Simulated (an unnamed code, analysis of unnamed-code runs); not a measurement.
# Charge state +1 of V_O (F centre) in MgO (Fm-3m), part 2 of 2

Wanted: the geometry of V_O (F centre) at charge +1 in MgO (Fm-3m), and the states that it brings. We take a cell of 64 host atoms with 1 O taken out.

unnamed code; plane-wave PAW DFT, PBEsol; relaxation and single points of a defect supercell at fixed charge in a uniform background.

So far: Set-up; Geometry, PBEsol.

## (3) Levels and charges at this geometry

Level of this step: plane-wave PAW DFT, PBEsol; single point of a charged defect supercell on the structure relaxed with PBEsol (unnamed code).

This run also reports how far each state near the gap is spread, and the spin density at the nuclei.

Input file qp1_M1.point/input.yaml:

```yaml
crystal:
  checkpoint: "../qp1_M1.relax_smeared.run"
  host: checkpoint
total_charge: 1
basis:
  ecutwfc: 420
  xc_grid: 2
hamiltonian:
  xc: pbesol
kpoints:
  mp_grid: { grid: [1, 1, 1] }
magnetization:
  spin_polarized: true
  initial_magnetization: 1
  spin_locking: { lock_magnetization: hard }
scf:
  occupations: { method: fermi_dirac, width: 0.01 }
  max_iter: 100
output:
  forces: true
  eigenvalues: true
  charged_corrections:
    epsilon: 3.25
    static_epsilon: 10.37
    defect_position: [0.25, 0.5, 0.5]
  eigenstates: { localisation: true }
  populations: true
  efg: {}
  band_densities: [{ bands: [v1, v1] }, { bands: [c1, c1] }]
  write_density: true
  write_potential: true
  volumetric_format: npy
  elf: true
checkpoint:
  read: "../qp1_M1.relax_smeared.run"
  write: "../qp1_M1.point.run"
  compress: false
  write_wavefunctions: false
  write_every: 100000
```

Started as:

```console
$ dft run input.yaml --threads 4 --pin off --max-ram 7536MiB --backend cpu --events-out ev --progress --plain --runs-dir out
```

Numbers of over 12 decimals in the logs are rounded to 6 here.

What it wrote:

```text
[...]
Warning: the atoms were moved onto the symmetric positions of the space group found under crystal.symmetry.tolerance 1.0e-5 (fractional; [...]
Warning: checkpoint.read: the run can stay near the saved state's solution: 44 site(s) moved relative to the saved geometry (max |Δs| = 2.516e-6 fractional); [...]
crystal.checkpoint: the structure is that of <dir>, a `relax` run, at its step 5: its result, under pbesol at a charge of 1 e; 63 atoms read, 0 with a starting moment; crystal.structure_sha256 for this input is
[...]
Crystal: 63 atoms, lattice volume = 598.823 Å³
Basis set: ecut = 420 eV, 11753 PW (Γ), exchange–correlation on 120×120×120 points (8 copies of the dense FFT grid, shifted against one another)
Bands: 316, of which v1, the nominal top of the filled ones, is band 253 counted from 1 (252 counted from 0)
Symmetry: 48 space group operations
[...]
k-points: 1
[...]
Starting moments: Σ|m| = 1 μB on 63 of 63 sites; this step starts from the density that it was given
[...]
iter 1 solved again at ethr=1.69e-8 eV; its pass at ethr=3.10e-3 eV (dr2=8.52e-5 eV) is discarded
[...]
SCF iter   2: F=-78673.040683 eV  HF=-78673.040683 eV  |F-HF|=1.43e-9  |Δ(HF+E_count)|=   1.19e-5  Δρ=4.28e-7 (↑3.57e-7 ↓4.28e-7)  dr2=2.76e-9  dr2_m=4.76e-11  M=1.000 μB ∫|m|=1.041 μB  ethr=2.10e-12  ⟨swp⟩=12.0  Hψ=4093  notcnv=0
SCF 1 converged in 2 iterations: F = -78673.040683 eV  dr2 = 2.76e-9
[...]
SCF converged after 2 iterations
Magnetization: 1.0000 μB (253.0000 up, 252.0000 down)
Absolute magnetization: 1.0408 μB (∫|ρ↑−ρ↓|, with the PAW one-centre terms)
[...]
Per-site moments (μB) at R_I (Å): [(0.000296862, 0.866918), (6.681836823831985e-5, 0.868994), (0.00119612, 0.863688), [... 60 left out ...]
Free energy (F): -78673.040683 eV
[...]
Internal energy: -78673.040683 eV  (E = F + TS)
E sigma→0 (E₀):  -78673.040683 eV
Fermi energy:    10.265734 (↑ 11.300629, ↓ 9.376611) eV
[...]
--- Forces (eV/Å), atoms counted from 1 ---
  atom   1  Mg    -0.00001824     0.00000000    -0.00000000
  atom   2  Mg    -0.00011536    -0.00011536    -0.00011536
  [... 9 atoms left out ...]
  atom  12  Mg     0.00000000     0.00070460     0.00000000
  [... 6 atoms left out ...]
  atom  19  Mg     0.00000000     0.00000000     0.00070460
  [... 4 atoms left out ...]
  atom  24  O      0.00000000    -0.00031907     0.00031907
  atom  25  Mg     0.00070460     0.00000000     0.00000000
  [... 1 atom left out ...]
  atom  27  Mg     0.00000000     0.00000000    -0.00070460
  atom  28  Mg     0.00000000    -0.00070460    -0.00000000
  atom  29  O      0.00031907     0.00000000    -0.00031907
  atom  30  O      0.00031907    -0.00031907     0.00000000
  atom  31  O      0.00000000    -0.00031907    -0.00031907
  [... 24 atoms left out ...]
  atom  56  Mg    -0.00070460    -0.00000000    -0.00000000
  [... 7 atoms left out ...]
  max |Σ_I F_I| component: 4.34e-19 eV/Å
--- PAW observables at the nuclei: V_zz in 10²¹ V/m², potentials from the cell's mean, atoms counted from 1 ---
  [... 22 lines on atoms farther from the defect left out ...]
  atom  12  Mg V_zz =    +1.178990   η = 0.0000   by run symmetry: allowed
            electrostatic potential = -1104.194984 V   contact ρ = 7762.457197 e/Å³   contact ρ_s (e/Å³): all electrons +0.342463, valence +0.338315
  [... 12 lines on atoms farther from the defect left out ...]
  atom  19  Mg V_zz =    +1.178990   η = 0.0000   by run symmetry: allowed
[...]
atom  24  O  V_zz =    +1.139801   η = 0.4935   by run symmetry: allowed
[...]
atom  25  Mg V_zz =    +1.178990   η = 0.0000   by run symmetry: allowed
[...]
atom  27  Mg V_zz =    +1.178990   η = 0.0000   by run symmetry: allowed
[...]
atom  28  Mg V_zz =    +1.178990   η = 0.0000   by run symmetry: allowed
[...]
atom  29  O  V_zz =    +1.139801   η = 0.4935   by run symmetry: allowed
[...]
atom  30  O  V_zz =    +1.139801   η = 0.4935   by run symmetry: allowed
[...]
atom  31  O  V_zz =    +1.139801   η = 0.4935   by run symmetry: allowed
[...]
atom  56  Mg V_zz =    +1.178990   η = 0.0000   by run symmetry: allowed
[...]
--- Charged-cell corrections in eV (Makov–Payne, q = +1.000 e, ε = 3.250 of the electrons, 10.370 with the ions) ---
[...]
E_corr1          = +0.745722  (monopole, q²α_M/2εL)
  F Makov-Payne    = n/a  (the rows are of the electrons' constant alone; dft place-levels tells what screens the charge)
[...]
--- Band table (eV) ---
[...]
--- Löwdin populations: 63 sites ---
  site symbol       q [e]    m [muB]
     0     Mg      8.4722     0.0028
     1     Mg      8.4704     0.0002
  [... 9 atoms left out ...]
    11     Mg      8.5370     0.0722
  [... 6 atoms left out ...]
    18     Mg      8.5370     0.0722
  [... 4 atoms left out ...]
    23      O      7.3696     0.0166
    24     Mg      8.5370     0.0722
  [... 1 atom left out ...]
    26     Mg      8.5370     0.0722
    27     Mg      8.5370     0.0722
    28      O      7.3696     0.0166
    29      O      7.3696     0.0166
    30      O      7.3696     0.0166
  [... 24 atoms left out ...]
    55     Mg      8.5370     0.0722
  [... 7 atoms left out ...]
  spilling = 0.009883 (of n_electrons = 505.000000)
--- Band densities, each state counted as filled ---
  window                                       electrons  max residual (eV)  cut levels
  bands: [v1, v1]                    1.000000 + 1.000000             2.6e-5           0
  bands: [c1, c1]                    1.000000 + 1.000000             6.4e-5           0
```

Run time: 8.2 s. Hardware: 4 threads of Intel Xeon at 2.60GHz (Ice Lake), shared host; peak memory 1.3 GiB.

From eigenstates.tsv, first k-point; energies on the run's zero. The participation number counts the atoms that a state is spread over, of 63; bands count from 0.

```csv
spin,band,energy (eV),occupation,participation,largest share on,share
down,246,7.287,1.00,18.6,O5,0.09
down,247,7.287,1.00,19.5,O6,0.09
down,248,7.287,1.00,22.1,O22,0.07
down,249,7.847,1.00,33.0,O38,0.04
down,250,7.847,1.00,32.4,O46,0.05
down,251,7.847,1.00,33.0,O38,0.04
down,252,10.895,0.00,17.0,Mg12,0.09
down,253,13.172,0.00,58.0,Mg12,0.03
down,254,14.973,0.00,17.4,Mg25,0.14
down,255,14.973,0.00,20.7,Mg12,0.09
down,256,14.973,0.00,20.3,Mg19,0.10
up,247,7.283,1.00,19.5,O6,0.09
up,248,7.283,1.00,15.8,O39,0.09
up,249,7.840,1.00,32.9,O38,0.04
up,250,7.840,1.00,32.8,O38,0.04
up,251,7.840,1.00,32.2,O7,0.05
up,252,9.636,1.00,14.4,Mg12,0.10
up,253,12.965,0.00,62.2,O38,0.02
up,254,14.418,0.00,13.3,Mg25,0.16
up,255,14.418,0.00,11.9,Mg12,0.18
up,256,14.418,0.00,13.3,Mg19,0.16
up,257,15.649,0.00,58.0,O13,0.02
```

Under PBEsol at the zone centre alone, the highest filled state is spin up, spread over 14 of 63 atoms, and the lowest empty one, 1.26 eV above it, is spin down, spread over 17 of 63 atoms.

Valence electrons by atom (Löwdin), nearest atoms first, with the excess over far atoms of the same element, which can also hold differences between inequivalent host sites (the log counts sites from 0):

```csv
atom,distance from the centre (Å),electrons,excess
Mg28,2.20,8.537,0.066
Mg25,2.20,8.537,0.066
Mg27,2.20,8.537,0.066
Mg19,2.21,8.537,0.066
Mg56,2.21,8.537,0.066
Mg12,2.21,8.537,0.066
O30,2.94,7.370,-0.002
O31,2.94,7.370,-0.002
```

The atoms' spheres hold 0.23 of the 1 μB, none over 0.02 μB.

Contact couplings A = (2/3) μ0 ge μB gN μN ρs / (2S h), for each element's most abundant magnetic isotope:

```csv
atom,isotope,distance from the centre (Å),contact spin density (e/Å³),A (MHz)
O8,17O,2.95,0.223,-20.0
O14,17O,2.95,0.223,-20.0
O16,17O,2.95,0.223,-20.0
O21,17O,2.95,0.223,-20.0
O24,17O,2.95,0.223,-20.0
O29,17O,2.94,0.223,-20.0
O30,17O,2.94,0.223,-20.0
O31,17O,2.94,0.223,-20.0
O45,17O,2.96,0.223,-20.0
O52,17O,2.95,0.223,-20.0
```

Spin density in the ac plane at fractional y = 0.500, through the centre, with atoms of Mg and O within 0.45 Å of it.

Values in e/Å³, 13 rows by 16 columns, each cell a mean:
```
0.000 0.000 0.000 0.000 0.000 0.000 0.000 0.000 0.000 0.001 0.000 0.000 0.000 0.000 0.001 0.001
0.001 0.000 0.000 0.000 0.000 0.000 0.000 0.000 0.002 0.002 0.001 0.000 0.000 0.001 0.002 0.002
0.003 0.002 0.000 0.002 0.004 0.000 0.000 0.003 0.005 0.004 0.002 0.000 0.000 0.001 0.003 0.006
0.032 0.007 0.002 0.005 0.004 0.003 0.001 0.026 0.013 0.000 0.001 0.000 0.000 0.000 0.001 0.003
0.002 0.004 0.019 0.035 0.039 0.026 0.009 0.002 0.001 0.000 0.000 0.000 0.000 0.000 0.000 0.000
0.002 0.019 0.046 0.067 0.071 0.056 0.029 0.006 0.001 0.000 0.000 0.000 0.000 0.000 0.000 0.001
0.001 0.025 0.057 0.078 0.081 0.067 0.038 0.006 0.004 0.001 0.000 0.000 0.000 0.000 0.000 0.004
0.001 0.014 0.038 0.059 0.063 0.048 0.023 0.004 0.000 0.000 0.000 0.000 0.000 0.000 0.000 0.000
0.008 0.002 0.011 0.024 0.026 0.017 0.004 0.005 0.005 0.000 0.000 0.000 0.000 0.000 0.000 0.002
0.028 0.007 0.000 0.002 0.002 0.001 0.001 0.025 0.012 0.001 0.001 0.000 0.000 0.001 0.001 0.004
0.001 0.000 0.000 0.001 0.002 0.000 0.000 0.000 0.004 0.003 0.002 0.001 0.000 0.001 0.003 0.005
0.001 0.000 0.000 0.000 0.000 0.000 0.000 0.000 0.001 0.002 0.001 0.000 0.000 0.001 0.001 0.002
0.000 0.000 0.000 0.000 0.000 0.000 0.000 0.000 0.000 0.000 0.000 0.000 0.001 0.000 0.000 0.000
```
Columns run along a (8.4 Å), rows up along c (8.4 Å). Atoms in or near the plane, at fractional coordinates: Mg at (0.00, 0.00), Mg at (0.25, 0.24), O at (0.00, 0.25), O at (0.25, 0.00), Mg at (0.99, 0.50), Mg at (0.25, 0.76), O at (0.00, 0.75), Mg at (0.50, 0.00), Mg at (0.75, 0.25), O at (0.50, 0.25), O at (0.75, 0.00), Mg at (0.51, 0.50), Mg at (0.75, 0.75), O at (0.50, 0.75) and more.

ELF in the ac plane at fractional y = 0.500, through the centre, with atoms of Mg and O within 0.45 Å of it. It is the smooth field of the valence electrons, not physical close to the nuclei.

Ten even steps from '0' (0.05) to '9' (0.95), each cell a mean:
```
330487687113330487687113
200378885101210378885101
110024432011110134442011
764001100157763000000157
787113330488886113320378
477223230585477123230486
577213320586687113330487
886201100478885101200378
553211011245542011110134
000256764100000157774000
320389996103330388786113
230389997013231486477122
320389997113331487687123
200268885101210278885102
222223332222110034542011
875200000367774000000257
787203320587787103320488
477213230585477123230486
687213230487687113330487
885102310378875001200268
442001110034431011210024
000257764000000257774000
320488787103320488787103
230486477123230486377223
```
Columns run along a (8.4 Å), rows up along c (8.4 Å). Atoms in or near the plane, at fractional coordinates: Mg at (0.00, 0.00), Mg at (0.25, 0.24), O at (0.00, 0.25), O at (0.25, 0.00), Mg at (0.99, 0.50), Mg at (0.25, 0.76), O at (0.00, 0.75), Mg at (0.50, 0.00), Mg at (0.75, 0.25), O at (0.50, 0.25), O at (0.75, 0.00), Mg at (0.51, 0.50), Mg at (0.75, 0.75), O at (0.50, 0.75) and more.

Valence density in the ac plane at fractional y = 0.500, through the centre, with atoms of Mg and O within 0.45 Å of it. It is the smooth field of the valence electrons, not physical close to the nuclei.

Ten steps, logarithmic in the rise over the least value, from '0' (0 e/Å³) to '9' (24 e/Å³), each cell a mean:
```
861136653137861146652137
420124431013420124431013
100011210001100011210001
321002320012321001210012
542127861135542026741135
763149972246753148972146
653127851146652137861136
432002310124431013420124
210000000011210001100011
100000000001110012321001
730000000015761135642137
961000000028983246753169
850000000027972146653158
410000000003430124431014
110000000001110011110001
321000000023321001210013
642115630135642026741135
763138972246753148972146
653138972146652138961136
431014530123431013420023
110001110011110001110001
210013321001210012321001
741135542026751135542126
972146763148972246763148
```
Columns run along a (8.4 Å), rows up along c (8.4 Å). Atoms in or near the plane, at fractional coordinates: Mg at (0.00, 0.00), Mg at (0.25, 0.24), O at (0.00, 0.25), O at (0.25, 0.00), Mg at (0.99, 0.50), Mg at (0.25, 0.76), O at (0.00, 0.75), Mg at (0.50, 0.00), Mg at (0.75, 0.25), O at (0.50, 0.25), O at (0.75, 0.00), Mg at (0.51, 0.50), Mg at (0.75, 0.75), O at (0.50, 0.75) and more.

From the caveats of place-levels on the PBEsol run of this state at the zone centre alone, each cut to its opening words:

- charge +1 (1 μB): its only k-point is the zone centre, where a defect's energies can be off by tenths of an eV or more
- charge +1 (1 μB): flagged: stability check not made

## (4) Outcome

```
charge                                                                 : +1
total moment                                                           : 1.00 μB, locked in the input
energy gained in the first finished relaxation of this state as set up : 1.47 eV, from the randomly displaced start
largest displacement from the ideal sites                              : 0.10 Å
atoms nearest to the centre                                            : Mg 2.20, Mg 2.20, Mg 2.20, Mg 2.21, Mg 2.21, Mg 2.21 Å
highest filled state at the first k-point                              : spin up, spread over 14 of 63 atoms
lowest empty state at the first k-point                                : 1.26 eV above it, spin down, spread over 17 of 63 atoms
largest contact hyperfine coupling                                     : -20 MHz (17O, O8)
```

In words: At charge +1 the cell relaxes by 1.47 eV from its start (a figure that depends in part on that start) in its first finished relaxation; after the last one (PBEsol) atoms stand up to 0.10 Å from the ideal sites; at the first k-point the highest filled state is spread over 14 of 63 atoms and the lowest empty one lies 1.26 eV above it. place-levels (PBEsol) holds charge +1 at 1 μB. The energy fell by 1.472 eV from the randomly displaced start; against the sites as typed, Mg12 ends farthest off, by 0.10 Å, once the mean shift is taken out. Against a neutral run at the same places, place-levels reads the difference in charge as narrow (1.43 Å where it is widest against the cell, wide from 1.46 Å); the carrier so read can be that of either run. Keep in mind: sampling at the zone centre alone can move energies of charged and open-shell states by tenths of an eV or more in cells of this size; the images are only 8.4 Å apart; PBEsol makes the gap too small and tends to spread out bound carriers.

[Logs are printed without paths, hosts, clocks, repeated set-up lines and the standing remarks that a program may print on its own settings, such as how far it seeks lower states.]

[Hosts, paths, dates, database ids (printed as entryN), source tags and the programs' standing remarks are cut or masked in the printed files.]

[A defect's name tells the site on which it was built; relaxed atoms can leave that site.]

[For some hosts the program warned that the k-mesh of the response run may be too coarse for force constants and the static dielectric constant; such warnings are not shown here.]
